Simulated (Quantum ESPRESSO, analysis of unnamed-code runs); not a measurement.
Records of electronic-structure calculations. Some values are withheld and marked by numbers in brackets.

### AlN (P6_3mc):C_N (−1), modes by finite differences (Quantum ESPRESSO)

The cell holds 72 atoms: 36 Al, 35 N and 1 C. Its edges and angles: a = 9.385 Å, b = 9.385 Å, c = 10.031 Å, α = 90.0°, β = 90.0°, γ = 120.0°. It derives from AlN. Nearest the centre at fractional (0.556, 0.444, 0.440): C35 at 0.03 Å, Al33 at 1.89 Å, Al58 at 1.90 Å, Al26 at 1.90 Å, Al34 at 1.91 Å, Al37 at 3.03 Å, N60 at 3.13 Å, N28 at 3.13 Å. The cell carries charge −1.

| Item | Value |
| --- | --- |
| method | Quantum ESPRESSO plane-wave DFT, PBE, PseudoDojo 0.4.1 SR PBE standard potentials; relaxation of all atoms of a defect supercell at fixed charge in a uniform background (and 2 further levels or steps) |
| program | Quantum ESPRESSO 7.5 and analysis of the unnamed code runs 0.2.0 |
| settings of one run | cutoff 1142.88 eV, 152 bands, potential files Al: Al.upf, N: N.upf, C: C.upf, valence Al: 3.0, N: 5.0, C: 4.0 e, potential kinds Al: nc, N: nc, C: nc |
| cost | 31 runs, 31 min in all on 4 MPI ranks of Arm Neoverse V2, shared host (the runs of this entry) |
| notes | The cell carries charge −1 in a uniform background. Limits: harmonic modes at zero temperature, one cell at the zone centre, and PBE’s own bond lengths, which move frequencies by a few per cent; hydrogen in a bridge or a short hydrogen bond is strongly anharmonic, and modes on the outer displaced atoms depend on the cut. |
| atoms displaced | 5 |
| highest modes | [1] |
| highest mode lies on | [2] |

Fill in the bracketed values.

[1] highest modes (Al36CN35 (C_N)): 836 (2 modes), 762, 547, 456 (2 modes) cm⁻¹. The highest mode lies at 836 cm⁻¹, with a share of 0.80 on C35.
[2] highest mode lies on (Al36CN35 (C_N)): C35, share 0.80. The highest mode lies at 836 cm⁻¹, with a share of 0.80 on C35.

[Hosts, paths, dates, database ids (printed as entryN), source tags and the programs' standing remarks are cut or masked in the printed files.]
